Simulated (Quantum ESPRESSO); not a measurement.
**LiAg3Ir2O6: parallel and opposed starts**

Does LiAg3Ir2O6 prefer parallel or opposed moments?

Method: PBEsol with U = 2 eV on Ir d (ortho-atomic projectors); plane waves with GBRV 1.5 PBEsol potentials, no spin-orbit coupling, in Quantum ESPRESSO 7.5.

## Step 1: The structure

It takes space group C2/m (No. 12, monoclinic). The conventional cell has a = 5.287 Å, b = 9.150 Å, c = 6.503 Å, α = 90.00°, β = 106.07°, γ = 90.00°. Nearest to Li lie 6 O at 2.04 to 2.16 Å. Nearest to Ag lie 2 O at 2.09 Å. Nearest to Ag lie 2 O at 1.94 Å. Nearest to Ir lie 6 O at 2.03 to 2.11 Å. Nearest to O lie 1 Ag at 1.94 Å and 2 Ir at 2.11 Å and 1 Li at 2.16 Å. Nearest to O lie 2 Ir at 2.03 to 2.07 Å and 1 Li at 2.04 Å and 1 Ag at 2.09 Å. Farther neighbours and most contacts between anions are not listed.

The cell comes from the Crystallography Open Database.

## Step 2: Run 1 (ferro ++)

The signs are those of the starting moments on the seeded atoms, the atoms that are given a moment.

pw.in reads:

```
&CONTROL
  calculation = 'scf'
  prefix = 'pwscf'
  outdir = './tmp'
  pseudo_dir = './pseudo'
  disk_io = 'nowf'
/
&SYSTEM
  ibrav = 0
  celldm(1) = 8
  nat = 12
  ntyp = 4
  ecutwfc = 40
  ecutrho = 280
  nbnd = 81
  occupations = 'smearing'
  smearing = 'fd'
  degauss = 0.00367493
  nspin = 2
  starting_magnetization(1) = 0
  starting_magnetization(2) = 0
  starting_magnetization(3) = 0.0667
  starting_magnetization(4) = 0
/
&ELECTRONS
  conv_thr = 2.4d-08
  electron_maxstep = 150
  mixing_beta = 0.3
/
ATOMIC_SPECIES
Li      6.9400 li_pbesol_v1.4.uspp.F.UPF
Ag    107.8682 ag_pbesol_v1.4.uspp.F.UPF
Ir    192.2170 ir_pbesol_v1.2.uspp.F.UPF
O      15.9990 o_pbesol_v1.2.uspp.F.UPF
CELL_PARAMETERS alat
   0.6244009439412   -1.0806989383086    0.0000000000000
   0.6244009439412    1.0806989383086    0.0000000000000
  -0.4250844905124    0.0000000000000    1.4761234907103
ATOMIC_POSITIONS crystal
Li      0.0000000000    0.0000000000    0.0000000000
Ag      0.1680000000    0.8320000000    0.5000000000
Ag      0.8320000000    0.1680000000    0.5000000000
Ag      0.5000000000    0.5000000000    0.5000000000
Ir      0.6661000000    0.3339000000    0.0000000000
Ir      0.3339000000    0.6661000000    0.0000000000
O       0.4050000000    0.4050000000    0.1900000000
O       0.5950000000    0.5950000000    0.8100000000
O       0.0630000000    0.7270000000    0.1660000000
O       0.2730000000    0.9370000000    0.8340000000
O       0.9370000000    0.2730000000    0.8340000000
O       0.7270000000    0.0630000000    0.1660000000
K_POINTS automatic
4 4 4 0 0 0
HUBBARD {ortho-atomic}
U Ir-5d 2.0000
```

Run with:

```console
> OMP_NUM_THREADS=1 mpirun -n 4 pw.x -nk 4 -in pw.in > pw.out
```

Output:

```text
Program PWSCF v.7.5 starts

     Message from routine setup:
     using ibrav=0 with symmetry is DISCOURAGED, use correct ibrav instead

     K-points division:     npool     =       4
     Subspace diagonalization in iterative solution of the eigenvalue problem:

     G-vector sticks info
     --------------------
     sticks:   dense  smooth     PW     G-vecs:    dense   smooth      PW
     Sum        1921    1099    349                80675    34805    6159

     Using Slab Decomposition

     bravais-lattice index     =            0
     lattice parameter (alat)  =       8.0000  a.u.
     unit-cell volume          =    1019.9783 (a.u.)^3
     number of atoms/cell      =           12
     number of atomic types    =            4
     number of electrons       =       126.00
     number of Kohn-Sham states=           81
     kinetic-energy cutoff     =      40.0000  Ry
     charge density cutoff     =     280.0000  Ry
     scf convergence threshold =      2.4E-08
     mixing beta               =       0.3000
     number of iterations used =            8  plain     mixing
     Exchange-correlation= SLA  PW   PSX  PSC
                           (   1   4  10   8   0   0   0)
     Hubbard projectors: ortho-atomic
     Hubbard parameters of DFT+U (Dudarev formulation) in eV:
     U(Ir-5d) =  2.0000

     Internal variables: lda_plus_u =T, lda_plus_u_kind = 0

     Internal variables: orbital_resolved =F, hub_pot_fix =F, apply_U = F

     celldm(1)=   8.000000  celldm(2)=   0.000000  celldm(3)=   0.000000
     celldm(4)=   0.000000  celldm(5)=   0.000000  celldm(6)=   0.000000

     crystal axes: (cart. coord. in units of alat)
               a(1) = (   0.624401  -1.080699   0.000000 )
               a(2) = (   0.624401   1.080699   0.000000 )
               a(3) = (  -0.425084   0.000000   1.476123 )

     reciprocal axes: (cart. coord. in units 2 pi/alat)
               b(1) = (  0.800768 -0.462664  0.230600 )
               b(2) = (  0.800768  0.462664  0.230600 )
               b(3) = ( -0.000000  0.000000  0.677450 )

     PseudoPot. # 1 for Li read from file:
     li_pbesol_v1.4.uspp.F.UPF
     Pseudo is Ultrasoft, Zval =  3.0
     Generated by new atomic code, or converted to UPF format
     Using radial grid of  751 points,  5 beta functions with:
                l(1) =   0
                l(2) =   0
                l(3) =   0
                l(4) =   1
                l(5) =   1
     Q(r) pseudized with 10 coefficients,  rinner =    1.150   1.150   1.150

     PseudoPot. # 2 for Ag read from file:
     ag_pbesol_v1.4.uspp.F.UPF
     Pseudo is Ultrasoft + core correction, Zval = 19.0
     Generated by new atomic code, or converted to UPF format
     Using radial grid of  887 points,  6 beta functions with:
                l(1) =   0
                l(2) =   0
                l(3) =   1
                l(4) =   1
                l(5) =   2
                l(6) =   2
     Q(r) pseudized with  6 coefficients,  rinner =    1.300   1.300   1.300
                                                       1.300   1.300

     PseudoPot. # 3 for Ir read from file:
     ir_pbesol_v1.2.uspp.F.UPF
     Pseudo is Ultrasoft + core correction, Zval = 15.0
     Generated by new atomic code, or converted to UPF format
     Using radial grid of  983 points,  7 beta functions with:
                l(1) =   0
                l(2) =   0
                l(3) =   1
                l(4) =   1
                l(5) =   1
                l(6) =   2
                l(7) =   2
     Q(r) pseudized with  8 coefficients,  rinner =    1.400   1.400   1.400
                                                       1.400   1.400

     PseudoPot. # 4 for O  read from file:
     o_pbesol_v1.2.uspp.F.UPF
     Pseudo is Ultrasoft + core correction, Zval =  6.0
     Generated by new atomic code, or converted to UPF format
     Using radial grid of  737 points,  5 beta functions with:
                l(1) =   0
                l(2) =   0
                l(3) =   1
                l(4) =   1
                l(5) =   2
     Q(r) pseudized with  8 coefficients,  rinner =    0.900   0.900   0.900
                                                       0.900   0.900

     atomic species   valence    mass     pseudopotential
     Li                3.00     6.94000     Li( 1.00)
     Ag               19.00   107.86820     Ag( 1.00)
     Ir               15.00   192.21700     Ir( 1.00)
     O                 6.00    15.99900     O ( 1.00)

     Starting magnetic structure
     atomic species   magnetization
     Li              0.000
     Ag              0.000
     Ir              0.067
     O               0.000

      4 Sym. Ops., with inversion, found

   Cartesian axes

     site n.     atom                  positions (alat units)
         1        Li     tau(   1) = (   0.0000000   0.0000000   0.0000000  )
         2        Ag     tau(   2) = (   0.4118587   0.7175841   0.7380617  )
         3        Ag     tau(   3) = (   0.4118587  -0.7175841   0.7380617  )
         4        Ag     tau(   4) = (   0.4118587   0.0000000   0.7380617  )
         5        Ir     tau(   5) = (   0.6244009  -0.3590082   0.0000000  )
         6        Ir     tau(   6) = (   0.6244009   0.3590082   0.0000000  )
         7        O      tau(   7) = (   0.4249987   0.0000000   0.2804635  )
         8        O      tau(   8) = (   0.3987187  -0.0000000   1.1956600  )
         9        O      tau(   9) = (   0.4227127   0.7175841   0.2450365  )
        10        O      tau(  10) = (   0.4010047   0.7175841   1.2310870  )
        11        O      tau(  11) = (   0.4010047  -0.7175841   1.2310870  )
        12        O      tau(  12) = (   0.4227127  -0.7175841   0.2450365  )

     number of k points=    24  Fermi-Dirac smearing, width (Ry)=  0.0037
                       cart. coord. in units 2pi/alat
        k(    1) = (   0.0000000   0.0000000   0.0000000), wk =   0.0156250
        k(    2) = (   0.0000000   0.0000000   0.1693625), wk =   0.0312500
        k(    3) = (   0.0000000   0.0000000  -0.3387250), wk =   0.0156250
        k(    4) = (   0.2001919   0.1156659   0.0576500), wk =   0.0625000
        k(    5) = (   0.2001919   0.1156659   0.2270125), wk =   0.0625000
        [... 19 further k-points ...]

     Dense  grid:    80675 G-vectors     FFT dimensions: (  54,  54,  72)

     Smooth grid:    34805 G-vectors     FFT dimensions: (  45,  45,  50)

     Check: negative core charge=   -0.000002
     Generating pointlists ...
     new r_m :   0.1989 (alat units)  1.5915 (a.u.) for type    1
     new r_m :   0.1888 (alat units)  1.5107 (a.u.) for type    2
     new r_m :   0.1975 (alat units)  1.5802 (a.u.) for type    3
     new r_m :   0.1888 (alat units)  1.5107 (a.u.) for type    4

     Initial potential from superposition of free atoms

     starting charge     123.0490, renormalised to     126.0000

     negative rho (up, down):  3.920E-01 3.428E-01

     STARTING HUBBARD OCCUPATIONS:

     =================== HUBBARD OCCUPATIONS ===================
     ------------------------ ATOM    5 ------------------------
     Tr[ns(  5)] (up, down, total) =   5.00000  3.50000  8.50000
     Atomic magnetic moment for atom   5 =   1.50000
     [... lines left out ...]
     ------------------------ ATOM    6 ------------------------
     Tr[ns(  6)] (up, down, total) =   5.00000  3.50000  8.50000
     Atomic magnetic moment for atom   6 =   1.50000
     [... lines left out ...]
     Number of occupied Hubbard levels =   17.0000

     Atomic wfc used for Hubbard projectors are orthogonalized

     Starting wfcs are   92 randomized atomic wfcs

     Self-consistent Calculation

     iteration #  1     ecut=    40.00 Ry     beta= 0.30
     Davidson diagonalization with overlap
     ethr =  1.00E-02,  avg # of iterations =  3.0

     =================== HUBBARD OCCUPATIONS ===================
     ------------------------ ATOM    5 ------------------------
     Tr[ns(  5)] (up, down, total) =   3.46742  3.11663  6.58405
     Atomic magnetic moment for atom   5 =   0.35079
     [... lines left out ...]
     ------------------------ ATOM    6 ------------------------
     Tr[ns(  6)] (up, down, total) =   3.46742  3.11663  6.58405
     Atomic magnetic moment for atom   6 =   0.35079
     [... lines left out ...]
     Number of occupied Hubbard levels =   13.1681

     negative rho (up, down):  3.624E-01 3.210E-01

     total energy              =   -1454.61456234 Ry
     estimated scf accuracy    <      11.62474773 Ry

     total magnetization       =     0.63 Bohr mag/cell
     absolute magnetization    =     0.99 Bohr mag/cell

     iteration #  2     ecut=    40.00 Ry     beta= 0.30
     Davidson diagonalization with overlap
     ethr =  9.23E-03,  avg # of iterations =  2.1

     negative rho (up, down):  3.510E-01 3.087E-01

     total energy              =   -1456.77485180 Ry
     estimated scf accuracy    <       2.05964284 Ry

     total magnetization       =     1.64 Bohr mag/cell
     absolute magnetization    =     1.79 Bohr mag/cell

     iteration #  3     ecut=    40.00 Ry     beta= 0.30
     Davidson diagonalization with overlap
     ethr =  1.63E-03,  avg # of iterations =  2.2

     negative rho (up, down):  3.484E-01 3.111E-01

     total energy              =   -1457.06720868 Ry
     estimated scf accuracy    <       0.60448643 Ry

     total magnetization       =     0.51 Bohr mag/cell
     absolute magnetization    =     0.65 Bohr mag/cell

     [... further iterations left out ...]

     iteration # 15     ecut=    40.00 Ry     beta= 0.30
     Davidson diagonalization with overlap
     ethr =  2.26E-09,  avg # of iterations =  2.5

     negative rho (up, down):  3.391E-01 2.997E-01

     total energy              =   -1457.16489660 Ry
     estimated scf accuracy    <       0.00000062 Ry

     total magnetization       =     1.80 Bohr mag/cell
     absolute magnetization    =     1.92 Bohr mag/cell

     iteration # 16     ecut=    40.00 Ry     beta= 0.30
     Davidson diagonalization with overlap
     ethr =  4.91E-10,  avg # of iterations =  4.1

     negative rho (up, down):  3.391E-01 2.997E-01

     total energy              =   -1457.16489718 Ry
     estimated scf accuracy    <       0.00000017 Ry

     total magnetization       =     1.80 Bohr mag/cell
     absolute magnetization    =     1.92 Bohr mag/cell

     iteration # 17     ecut=    40.00 Ry     beta= 0.30
     Davidson diagonalization with overlap
     ethr =  1.36E-10,  avg # of iterations =  3.1

     negative rho (up, down):  3.391E-01 2.997E-01

     total energy              =   -1457.16489729 Ry
     estimated scf accuracy    <       0.00000003 Ry

     total magnetization       =     1.80 Bohr mag/cell
     absolute magnetization    =     1.92 Bohr mag/cell

     iteration # 18     ecut=    40.00 Ry     beta= 0.30
     Davidson diagonalization with overlap
     ethr =  2.22E-11,  avg # of iterations =  2.9

     negative rho (up, down):  3.391E-01 2.997E-01

     Magnetic moment per site  (integrated on atomic sphere of radius R)
     atom   1 (R=0.199)  charge=  2.1683  magn=  0.0070
     atom   2 (R=0.189)  charge= 14.7464  magn=  0.0257
     atom   3 (R=0.189)  charge= 14.7464  magn=  0.0257
     atom   4 (R=0.189)  charge= 14.7195  magn=  0.0538
     atom   5 (R=0.198)  charge=  9.9122  magn=  0.4023
     atom   6 (R=0.198)  charge=  9.9122  magn=  0.4023
     atom   7 (R=0.189)  charge=  5.2795  magn=  0.1031
     atom   8 (R=0.189)  charge=  5.2795  magn=  0.1031
     atom   9 (R=0.189)  charge=  5.2782  magn=  0.0714
     atom  10 (R=0.189)  charge=  5.2782  magn=  0.0714
     atom  11 (R=0.189)  charge=  5.2782  magn=  0.0714
     atom  12 (R=0.189)  charge=  5.2782  magn=  0.0714

     End of self-consistent calculation

     =================== HUBBARD OCCUPATIONS ===================
     ------------------------ ATOM    5 ------------------------
     Tr[ns(  5)] (up, down, total) =   3.87032  3.34128  7.21161
     Atomic magnetic moment for atom   5 =   0.52904
     [... lines left out ...]
     ------------------------ ATOM    6 ------------------------
     Tr[ns(  6)] (up, down, total) =   3.87032  3.34128  7.21161
     Atomic magnetic moment for atom   6 =   0.52904
     [... lines left out ...]
     Number of occupied Hubbard levels =   14.4232

     [... lines left out ...]
     the Fermi energy is    11.4911 ev

!    total energy              =   -1457.16489731 Ry
     estimated scf accuracy    <       0.00000001 Ry
     smearing contrib. (-TS)   =      -0.00304078 Ry
     internal energy E=F+TS    =   -1457.16185653 Ry

     The total energy is F=E-TS. E is the sum of the following terms:
     one-electron contribution =    -607.36943373 Ry
     hartree contribution      =     367.37499923 Ry
     xc contribution           =    -232.25058761 Ry
     ewald contribution        =    -985.12828800 Ry
     Hubbard energy            =       0.21145358 Ry

     total magnetization       =     1.80 Bohr mag/cell
     absolute magnetization    =     1.92 Bohr mag/cell

     convergence has been achieved in  18 iterations

=------------------------------------------------------------------------------=
   JOB DONE.
=------------------------------------------------------------------------------=
```

The job ended after 3.5 min (4 MPI ranks of Arm Neoverse V1, shared host; peak memory 1.3 GiB).

Spin moment in the atom's sphere by atom:

| atom | spin moment in the atom's sphere (μB) |
| --- | --- |
| Li1 | 0.007 |
| Ag2 | 0.026 |
| Ag3 | 0.026 |
| Ag4 | 0.054 |
| Ir5 | 0.402 |
| Ir6 | 0.402 |
| O7 | 0.103 |
| O8 | 0.103 |
| O9 | 0.071 |
| O10 | 0.071 |
| O11 | 0.071 |
| O12 | 0.071 |

Numbers from this step:

```
smearing term TS       : 0.04137 eV
magnetization          : 1.798 μB
absolute magnetization : 1.917 μB
final state            : ferromagnetic
```

Spin density in the bc plane of the conventional cell at fractional x = 0.000, with atoms of Li and Ag and Ir within 0.2 Å of it.

Ten even steps from '0' (-0.36 e/Å³) to '9' (0.35 e/Å³), each cell a mean:
```
55555568458655577467555555
55555555775555555865555555
55555555555555555555555555
55555555555566555555555555
55555555555555555555555555
55555555555555555555555555
55555555555555555555555555
55555555555556555555555555
55555555555555555555555555
55555555555556555555555555
55555555555555555555555555
55555555555555555555555555
55555555555555555555555555
55555555555556555555555555
55555555555556555555555555
55555555665555555655555555
55555556776555566766555555
55555579139755697069655555
```
Columns run along b (9.2 Å), rows up along c (6.5 Å), edges of the conventional cell, whose origin can differ from the input's. Atoms in or near the plane, at fractional coordinates: Li at (0.00, 0.00), Ag at (0.83, 0.50), Ag at (0.17, 0.50), Ag at (0.50, 0.50), Ir at (0.33, 0.00), Ir at (0.67, 0.00).

Valence density in the bc plane of the conventional cell at fractional x = 0.000, with atoms of Li and Ag and Ir within 0.2 Å of it. It is the smooth field of the valence electrons, not physical close to the nuclei.

Ten steps, logarithmic in the rise over the least value, from '0' (-6 e/Å³) to '9' (12 e/Å³), each cell a mean:
```
97777788888777788888777778
77777778888777778887777777
77778877777788777777788777
77788877777788877777788777
77777777777788777777777777
77777777777777777777777777
77778877777788777777788777
77899987777899877777899877
77899987777999987778999977
77899987777899987778999877
77789877777888877777888877
77777777777777777777777777
77777777777777777777777777
77778777777788877777788777
77788877777788877777788777
77778777887777778887787777
87777778988777788988777777
98777788678777788088777779
```
Columns run along b (9.2 Å), rows up along c (6.5 Å), edges of the conventional cell, whose origin can differ from the input's. Atoms in or near the plane, at fractional coordinates: Li at (0.00, 0.00), Ag at (0.83, 0.50), Ag at (0.17, 0.50), Ag at (0.50, 0.50), Ir at (0.33, 0.00), Ir at (0.67, 0.00).

(Continued in part 2 of 2.)

[Logs and program files are shortened in this print: banners, set-up blocks, solver, clock and traceback lines can be left out without a mark of their own.]

[Logs are printed without paths, hosts, clocks, repeated set-up lines and the standing remarks that a program may print on its own settings, such as how far it seeks lower states.]

[Hosts, paths, dates, database ids (printed as entryN), source tags and the programs' standing remarks are cut or masked in the printed files.]

[Where a cell is said to come from a database of computed structures, the database is the Materials Project.]
